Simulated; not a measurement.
# Phonons of MgF2 (Sellaite, P4_2/mnm) against volume, part 3 of 3

Aim: how do the optical modes of MgF2 (Sellaite, P4_2/mnm) move with volume?

DFT LDA, scalar-relativistic, plane waves, PAW; PAW set soft_1.

So far, mean high-frequency dielectric constant: step 4 (modes at rest) 2.06.

### Step 6. Modes of this member: 1.06 times the volume at rest

The zone-centre modes follow for 1.06 times the volume at rest, with the response to a field.

input.yaml reads:

```yaml
crystal:
  lattice:
    - [4.6556192126, 0.0, 0.0]
    - [0.0, 4.6556192126, 0.0]
    - [0.0, 0.0, 3.0605649684]
  atoms:
    - { symbol: F, position: [0.3041890244, 0.3041890244, 0.0] }
    - { symbol: F, position: [0.1958109756, 0.8041890244, 0.5] }
    - { symbol: F, position: [0.6958109756, 0.6958109756, 0.0] }
    - { symbol: F, position: [0.8041890244, 0.1958109756, 0.5] }
    - { symbol: Mg, position: [0.0, 0.0, 0.0] }
    - { symbol: Mg, position: [0.5, 0.5, 0.5] }
kpoints:
  mp_grid: { grid: [8, 8, 8] }
hamiltonian:
  xc: lda
  pseudopotentials: { kind: paw, paw: { folder: soft_1 }, xc_functional: pbe }
scf:
  occupations: { method: fixed }
output:
  eigenvalues: true
phonons:
  method: dfpt
  dielectric: true
  rigid_motions: translations
```

The run is started by

```sh
$ dft run input.yaml --threads 4 --pin off --max-ram 16384MiB --backend cpu --events-out ev --progress --plain --runs-dir out
```

Numbers of over 12 decimals in the logs are rounded to 6 here.

Log:

```text
[...]
Crystal: 6 atoms, lattice volume = 66.337 Å³
Basis set: ecut = 420 eV, 1275 PW (Γ), exchange–correlation on 64×64×48 points (8 copies of the dense FFT grid, shifted against one another)
Bands: 30, of which v1, the nominal top of the filled ones, is band 24 counted from 1 (23 counted from 0)
Symmetry: 16 space group operations
k-points: 260 of 512 (irreducible under 1 space group operation, time reversal used)
[...]
SCF iter   1: F=—  HF=-6990.967931 eV  |F-HF|=—  |Δ(HF+E_count)|=         —  Δρ=1.18e-1  dr2=6.26e0  ethr=3.10e-3  ⟨swp⟩=4.9  Hψ=31763  notcnv=0  defer=1001
[...]
SCF iter   9: F=-6988.603102 eV  HF=-6988.603102 eV  |F-HF|=5.91e-11  |Δ(HF+E_count)|=   3.68e-9  Δρ=3.77e-7  dr2=7.06e-11  ethr=1.00e-12  ⟨swp⟩=11.4  Hψ=53376  notcnv=0
SCF 1 converged in 9 iterations: F = -6988.603102 eV  dr2 = 7.06e-11
[...]
SCF converged after 9 iterations
Free energy (F): -6988.603102 eV
[...]
Internal energy: -6988.603102 eV  (E = F + TS)
E sigma→0 (E₀):  -6988.603102 eV
Fermi energy:    1.825632 eV
[...]
--- Band table (eV; the first three rows and the last of 260) ---
  k-point 0: bands = [... 20 lower, 1.0830, 1.5040, 1.5040, 1.8256, 8.5145, 13.5966, 13.5966, 15.0333, ... 2 higher]
  k-point 1: bands = [... 20 lower, 0.7831, 1.4520, 1.4520, 1.7511, 8.9818, 13.9446, 13.9446, 15.2372, ... 2 higher]
  k-point 2: bands = [... 20 lower, 0.2112, 1.3042, 1.3042, 1.5262, 10.1474, 14.8151, 14.8151, 15.3578, ... 2 higher]
  k-point 259: bands = [... 20 lower, 1.2231, 1.2231, 1.3313, 1.3313, 14.6220, 14.6220, 14.6430, 14.6430, ... 2 higher]
[...]
ASR residual: 1.255e-4 → 0.000e0 eV/Å²; symmetrization residual: 2.284e-6 eV/Å²
  ASR residual per site (eV/Å²): 5.70e-5 5.70e-5 5.70e-5 5.70e-5 1.25e-4 1.25e-4
[...]
ε∞ (high-frequency dielectric tensor):
        2.034765     0.000000     0.000000
        0.000000     2.034765     0.000000
        0.000000     0.000000     2.072104
  ε⁰ (static dielectric tensor: ions relaxed, cell fixed):
        5.872781    -0.000000    -0.000000
       -0.000000     5.872781     0.000000
       -0.000000     0.000000     5.025935
  ε⁰ − ε∞ (ionic part):
        3.838016    -0.000000    -0.000000
       -0.000000     3.838016     0.000000
       -0.000000     0.000000     2.953831
[...]
Born effective charges Z* (e; rows j = field, columns β = displacement):
    site 0:
        -0.98964   -0.21450    0.00000
        -0.21450   -0.98964    0.00000
         0.00000    0.00000   -1.03793
    site 1:
        -0.98964    0.21450    0.00000
         0.21450   -0.98964    0.00000
         0.00000    0.00000   -1.03793
    site 2:
        -0.98964   -0.21450    0.00000
        -0.21450   -0.98964    0.00000
         0.00000    0.00000   -1.03793
    site 3:
        -0.98964    0.21450    0.00000
         0.21450   -0.98964    0.00000
         0.00000    0.00000   -1.03793
    site 4:
         1.97928    0.04773    0.00000
         0.04773    1.97928    0.00000
         0.00000    0.00000    2.07585
    site 5:
         1.97928   -0.04773    0.00000
        -0.04773    1.97928    0.00000
         0.00000    0.00000    2.07585
  Z* charge neutrality: 6.340e-5 e pre-enforcement
[...]
optical modes at Γ without the LO–TO term, one row a degenerate level:
      ω (cm⁻¹)  modes    IR ((D/Å)²/amu)
        102.11      1             0.0000
        199.31      1             0.0000
        236.59      2             7.3290
        275.31      2             0.0000
        278.11      1             0.0000
        376.69      1             0.0000
        378.34      2             7.5941
        382.10      1            13.4136
        399.14      1             0.0000
        425.65      2             9.9217
        479.63      1             0.0000
  optical modes at Γ + LO–TO along q̂ = [1.0000, 0.0000, 0.0000]:
      ω (cm⁻¹)  modes    IR ((D/Å)²/amu)
        102.11      1             0.0000
        199.31      1             0.0000
[...]
optical modes at Γ + LO–TO along q̂ = [0.0000, 1.0000, 0.0000]:
      ω (cm⁻¹)  modes    IR ((D/Å)²/amu)
[...]
583.45      1            11.8312
  optical modes at Γ + LO–TO along q̂ = [0.0000, 0.0000, 1.0000]:
      ω (cm⁻¹)  modes    IR ((D/Å)²/amu)
        102.11      1             0.0000
        199.31      1             0.0000
        236.59      2             7.3290
        275.31      2             0.0000
        278.11      1             0.0000
        376.69      1             0.0000
        378.34      2             7.5941
        399.14      1             0.0000
        425.65      2             9.9217
        479.63      1             0.0000
        595.09      1            13.4136
```

Run time: 46 s. Hardware: 4 threads of Intel Xeon 6975P-C (Granite Rapids), shared host; peak memory 1.9 GiB; 2.9 min of CPU time.

This step gave:

```
sum-rule residual before enforcement                    : 1.25e-4 eV/Å²
miss of the charge sum rule                             : 6.34e-5 e
highest optical mode at the zone centre (no LO-TO term) : 479.6 cm⁻¹
lowest optical zone-centre mode                         : 102.1 cm⁻¹
mean high-frequency dielectric constant                 : 2.047
largest Born charge (third of the trace)                : 2.011 e
mean static dielectric constant                         : 5.590
top of the zone-centre spectrum with the field          : 595.1 cm⁻¹
```

Without the LO-TO term. Patterns of degenerate modes are one choice out of their space. The modes at Γ (shares of kinetic energy by element, %):

```tsv
mode	frequency (cm⁻¹)	symmetry	F %	Mg %
1	0.0	acoustic	61	39
2	0.0	acoustic	61	39
3	0.0	acoustic	61	39
4	102.1	B1g	100	0
5	199.3	B1u	45	55
6	236.6	Eu	72	28
7	236.6	Eu	72	28
8	275.3	Eg	100	0
9	275.3	Eg	100	0
10	278.1	A2g	100	0
11	376.7	A1g	100	0
12	378.3	Eu	18	82
13	378.3	Eu	18	82
14	382.1	A2u	39	61
15	399.1	B1u	55	45
16	425.6	Eu	49	51
17	425.6	Eu	49	51
18	479.6	B2g	100	0
```

Displacements in mode 4 (102.1 cm⁻¹), the largest set to 1:
```
F1  -1.00  1.00  0.00
F2   1.00  1.00  0.00
F3   1.00 -1.00  0.00
F4  -1.00 -1.00  0.00
Mg5  0.00  0.00  0.00
Mg6  0.00  0.00  0.00
```

Displacements in mode 13 (378.3 cm⁻¹), the largest set to 1:
```
F1  -0.01  0.03  0.00
F2  -0.39  0.39  0.00
F3  -0.01  0.03  0.00
F4  -0.39  0.39  0.00
Mg5 -0.38  0.31  0.00
Mg6  1.00 -0.98  0.00
```

Transverse modes. Infrared lines, with heights relative to the strongest:

```tsv
position (cm⁻¹)	relative intensity
102	0.0
199	0.0
237	55
275	0.0
278	0.0
377	0.0
378	57
382	100
399	0.0
426	74
480	0.0
```

Without the LO-TO term the lowest optical mode is real, 102 cm⁻¹, and the highest lies at 479.6 cm⁻¹.

### Step 7. A member of the series: 0.9 times the volume at rest

The cell is set to 0.9 times the volume at rest, and shape and atoms relax at that volume.

input.yaml, the sections that differ from step 6:

```yaml
crystal:
  lattice:
    - [4.3910435542, 0.0, 0.0]
    - [0.0, 4.3910435542, 0.0]
    - [0.0, 0.0, 2.9211755766]
  atoms:
    - { symbol: F, position: [0.3019314388, 0.3019314388, 0.0] }
    - { symbol: F, position: [0.1980685612, 0.8019314388, 0.5] }
    - { symbol: F, position: [0.6980685612, 0.6980685612, 0.0] }
    - { symbol: F, position: [0.8019314388, 0.1980685612, 0.5] }
    - { symbol: Mg, position: [0.0, 0.0, 0.0] }
    - { symbol: Mg, position: [0.5, 0.5, 0.5] }
output:
  forces: true
  stress: true
  eigenvalues: true
relax:
  adjacent_minimum: "off"
  f_tol: 0.001
  max_steps: 60
  cell: { stress_tol: 0.01, fix: [volume] }
# kpoints, hamiltonian, scf: as in step 6
# phonons: removed
```

Log:

```text
[...]
Crystal: 6 atoms, lattice volume = 56.324 Å³
Basis set: ecut = 420 eV, 1089 PW (Γ)
Bands: 30, of which v1, the nominal top of the filled ones, is band 24 counted from 1 (23 counted from 0)
Symmetry: 16 space group operations
[...]
k-points: 75 of 512
[...]
cell:  # Å, volume = 56.3240 Å³
    - [4.389327, 0.0, 0.0]
    - [0.0, 4.389327, 0.0]
    - [0.0, 0.0, 2.923461]
  atoms:
    - { symbol: F, position: [0.301724, 0.301724, 0.0] }
    - { symbol: F, position: [0.198276, 0.801724, 0.5] }
    - { symbol: F, position: [0.698276, 0.698276, 0.0] }
    - { symbol: F, position: [0.801724, 0.198276, 0.5] }
    - { symbol: Mg, position: [0, 0, 0.0] }
    - { symbol: Mg, position: [0.5, 0.5, 0.5] }
[key lines of the parts left out:]
SCF converged after 6 iterations
Free energy (F): -6988.410303 eV
Fermi energy:    3.553437 eV
P = ⅓ Tr σ = 14.8350 GPa (148.350 kbar)
```

The job ended after 3 s (4 threads; peak memory 0.46 GiB).

Little changed from the start: no atom moved by 0.005 Å and no cell edge by 0.1 %.

This step gave:

* pressure: 14.84 GPa
* gap on the k-mesh: 7.856 eV
* volume per atom: 9.387 Å³

The largest force component left is 0.38 meV/Å, at a pressure of 14.84 GPa.

### Step 8. Zone-centre modes of the member: 0.9 times the volume at rest

The zone-centre modes follow for 0.9 times the volume at rest, with the response to a field.

input.yaml, the sections that differ from step 7:

```yaml
crystal:
  lattice:
    - [4.3893271372, 0.0, 0.0]
    - [0.0, 4.3893271372, 0.0]
    - [0.0, 0.0, 2.9234606357]
  atoms:
    - { symbol: F, position: [0.3017238918, 0.3017238918, 0.0] }
    - { symbol: F, position: [0.1982761082, 0.8017238918, 0.5] }
    - { symbol: F, position: [0.6982761082, 0.6982761082, 0.0] }
    - { symbol: F, position: [0.8017238918, 0.1982761082, 0.5] }
    - { symbol: Mg, position: [0.0, 0.0, 0.0] }
    - { symbol: Mg, position: [0.5, 0.5, 0.5] }
output:
  eigenvalues: true
phonons:
  method: dfpt
  dielectric: true
  rigid_motions: translations
# kpoints, hamiltonian, scf: as in step 7
# relax: removed
```

Log:

```text
[...]
Crystal: 6 atoms, lattice volume = 56.324 Å³
Basis set: ecut = 420 eV, 1089 PW (Γ), exchange–correlation on 60×60×40 points (8 copies of the dense FFT grid, shifted against one another)
Bands: 30, of which v1, the nominal top of the filled ones, is band 24 counted from 1 (23 counted from 0)
Symmetry: 16 space group operations
k-points: 260 of 512 (irreducible under 1 space group operation, time reversal used)
[...]
ω (cm⁻¹)  modes    IR ((D/Å)²/amu)
[...]
optical modes at Γ + LO–TO along q̂ = [0.0000, 1.0000, 0.0000]:
      ω (cm⁻¹)  modes    IR ((D/Å)²/amu)
[...]
optical modes at Γ + LO–TO along q̂ = [0.0000, 0.0000, 1.0000]:
      ω (cm⁻¹)  modes    IR ((D/Å)²/amu)
[...]
541.83      1             0.0000
        605.23      2            16.1957
        612.34      1             0.0000
        696.10      1            12.7417
[key lines of the parts left out:]
SCF converged after 9 iterations
Free energy (F): -6988.410308 eV
Fermi energy:    3.553435 eV
```

Wall time 41 s (4 threads); peak memory 1.7 GiB.

Numbers from this step:

```yaml
sum_rule_residual_before_enforcement: 9.54e-5 eV/Å²
miss_of_the_charge_sum_rule: 6.07e-5 e
highest_optical_mode_at_the_zone_centre_no_lo_to_term: 612.3 cm⁻¹
lowest_optical_zone_centre_mode: -79.75 cm⁻¹
mean_high_frequency_dielectric_constant: 2.078
largest_born_charge_third_of_the_trace: 1.961 e
top_of_the_zone_centre_spectrum_with_the_field: 734.3 cm⁻¹
```

Without the LO-TO term. Patterns of degenerate modes are one choice out of their space. The modes at Γ (shares of kinetic energy by element, %) (negative means imaginary):

```tsv
mode	frequency (cm⁻¹)	symmetry	F %	Mg %
1	-79.8	B1g	100	0
2	0.0	acoustic	61	39
3	0.0	acoustic	61	39
4	0.0	acoustic	61	39
5	199.6	B1u	49	51
6	229.7	Eu	74	26
7	229.7	Eu	74	26
8	305.1	A2g	100	0
9	360.1	Eg	100	0
10	360.1	Eg	100	0
11	478.5	Eu	5	95
12	478.5	Eu	5	95
13	505.1	A2u	39	61
14	517.4	A1g	100	0
15	541.8	B1u	51	49
16	605.2	Eu	60	40
17	605.2	Eu	60	40
18	612.3	B2g	100	0
```

Displacements in mode 1 (-79.8 cm⁻¹), the largest set to 1:
```
F1  -1.00  1.00  0.00
F2   1.00  1.00  0.00
F3   1.00 -1.00  0.00
F4  -1.00 -1.00  0.00
Mg5  0.00  0.00  0.00
Mg6  0.00  0.00  0.00
```

Displacements in mode 15 (541.8 cm⁻¹), the largest set to 1:
```
F1   0.00  0.00  0.82
F2   0.00  0.00 -0.82
F3   0.00  0.00  0.82
F4   0.00  0.00 -0.82
Mg5  0.00  0.00  1.00
Mg6  0.00  0.00 -1.00
```

Transverse modes; imaginary modes are left out. Lines of the infrared spectrum (strongest = 100):

```tsv
position (cm⁻¹)	label	relative intensity
200	B1u	0.0
230	Eu	43
305	A2g	0.0
360	Eg	0.0
478	Eu	1.8
505	A2u	79
517	A1g	0.0
542	B1u	0.0
605	Eu	100
612	B2g	0.0
```

Without the LO-TO term the lowest optical mode is imaginary, 79.8i cm⁻¹, so the energy falls along it, and the highest lies at 612.3 cm⁻¹.

### Step 9. The series together

The members are set side by side, also those not shown above.

Each row is one cell with its response, relaxed at fixed volume as far as symmetry leaves anything free; energies are extrapolated to zero smearing, and E0 is that at rest; the axis is the Cartesian z axis of the cell; imaginary frequencies occur in the series; shape and atoms are relaxed in each cell where symmetry leaves them free. State of the crystal along the series:

```tsv
volume ratio	V (Å³/atom)	pressure (GPa)	E - E0 (meV/atom)	first cell vector (Å)	third cell vector (Å)	gap on mesh (eV)	ε∞ along the axis	ε∞ across the axis, mean	ε0 along the axis	ε0 across the axis, mean	largest Born charge in size, a third of the trace (e)	top mode with the field, highest of q along x, y and z (cm⁻¹)
0.9	9.387	14.84	43.88	4.389	2.924	7.856	2.103	2.065	-	-	1.961	734.3
0.92	9.596	11.18	26.99	4.423	2.943	7.688	2.099	2.061	-	-	1.968	711.7
0.94	9.805	7.908	14.58	4.457	2.961	7.527	2.095	2.057	-	-	1.975	690.3
0.96	10.01	4.975	6.242	4.491	2.979	7.372	2.091	2.053	4.345	5.462	1.981	669.9
0.98	10.22	2.348	1.487	4.524	2.997	7.224	2.087	2.049	4.473	5.5	1.988	650.7
0.99	10.33	1.139	0.3523	4.54	3.005	7.152	2.085	2.047	4.539	5.527	1.991	641.4
1	10.43	-0.007391	0	4.557	3.014	7.082	2.083	2.045	4.606	5.558	1.994	632.4
1.02	10.64	-2.116	1.388	4.59	3.03	6.945	2.079	2.042	4.743	5.637	2	615.9
1.04	10.85	-4.003	5.401	4.623	3.046	6.814	2.076	2.038	4.884	5.74	2.006	605.1
1.06	11.06	-5.688	11.74	4.656	3.061	6.689	2.072	2.035	5.026	5.873	2.011	595.1
```

Without the LO-TO term; each mode is tracked from rest by its pattern, and modes that stay within 0.3 cm⁻¹ of each other stand once; the 10 lowest of 11 levels; imaginary frequencies occur in the series; shape and atoms are relaxed in each cell where symmetry leaves them free. Optical modes along the series:

```tsv
V (Å³/atom)	mode 4 B1g (cm⁻¹)	mode 5 B1u (cm⁻¹)	mode 6 Eu (cm⁻¹)	mode 8 A2g (cm⁻¹)	mode 9 Eg (cm⁻¹)	mode 11 A2u (cm⁻¹)	mode 12 to A1g (cm⁻¹)	mode 13 to Eu (cm⁻¹)	mode 15 B1u (cm⁻¹)	mode 16 Eu (cm⁻¹)
9.387	-79.75	199.6	229.7	305.1	360.1	505.1	517.4	478.5	541.8	605.2
9.596	-58.93	200.2	231.2	301.2	347.6	486.7	497.1	467.4	520.8	577.5
9.805	-29.3	200.6	232.6	297.5	335.7	469.2	477.7	456.6	500.7	550.7
10.01	38.78	200.9	233.7	293.9	324.4	452.6	459.1	446.1	481.6	524.8
10.22	60.43	200.9	234.6	290.6	313.5	436.8	441.2	435.6	463.3	500.2
10.33	68.17	200.8	235	288.9	308.3	429.2	432.5	430.2	454.5	488.4
10.43	74.82	200.7	235.3	287.3	303.2	421.9	424	424.6	445.9	477
10.64	85.88	200.4	235.9	284.1	293.4	407.8	407.6	412.2	429.5	456.1
10.85	94.77	200	236.3	281.1	284.1	394.5	391.8	397	413.9	438.8
11.06	102.1	199.3	236.6	278.1	275.3	382.1	376.7	378.3	399.1	425.6
```

From cubic fits (parabolas where under five rows exist) of ln ω and P against ln V through the rows within about 4 % of rest: γ = −d ln ω / d ln V and dω/dP = γ ω / B. Slopes at rest:

```tsv
mode	fitted frequency at rest (cm⁻¹)	Grüneisen parameter γ	dω/dP (cm⁻¹/GPa)
mode 5 B1u	200.7	0.05	0.1
mode 6 Eu	235.3	-0.14	-0.29
mode 8 A2g	287.3	0.56	1.43
mode 9 Eg	303.2	1.66	4.51
mode 11 A2u	421.9	1.72	6.52
mode 12 to A1g	424	1.98	7.54
mode 13 to Eu	424.7	1.36	5.16
mode 15 B1u	446	1.9	7.59
mode 16 Eu	477	2.33	9.96
mode 18 B2g	523.8	1.5	7.07
```

### Step 10. Outcome

```json
{"members": "10", "highest optical mode at the zone centre (no LO-TO term), at rest": "523.8 cm⁻¹", "bulk modulus at rest": "112 GPa", "mode 13 to Eu, γ": "1.36", "mode 15 B1u, γ": "1.90", "mode 16 Eu, γ": "2.33", "mode 18 B2g, γ": "1.50"}
```

**Reading.** The series spans -5.7 to 14.8 GPa, and the slope at rest gives a bulk modulus of 112 GPa. Among the modes in the table of slopes γ runs from -0.14 (mode 6 Eu) to 2.33 (mode 16 Eu). A negative γ means that the mode softens under pressure. ε∞ along z is 2.08 at rest, with d ln ε∞ / d ln V = -0.09. A mode is imaginary at volume ratio 0.9, 0.92 and 0.94, where this structure is not a minimum. One k mesh and one cutoff serve the ground states and modes of all volumes; the field response picks its own mesh. These are harmonic frequencies at zero temperature: anharmonic shifts, linewidths and thermal expansion are left out. The PAW files were made for PBE; the program adapts parts of them to the functional of the run, but their partial waves stay those of PBE, an approximation that was not tested in this session. Only the zone centre was solved, so an instability at another wavevector cannot show here.

[Logs are printed without paths, hosts, clocks, repeated set-up lines and the standing remarks that a program may print on its own settings, such as how far it seeks lower states.]

[Hosts, paths, dates, database ids (printed as entryN), source tags and the programs' standing remarks are cut or masked in the printed files.]
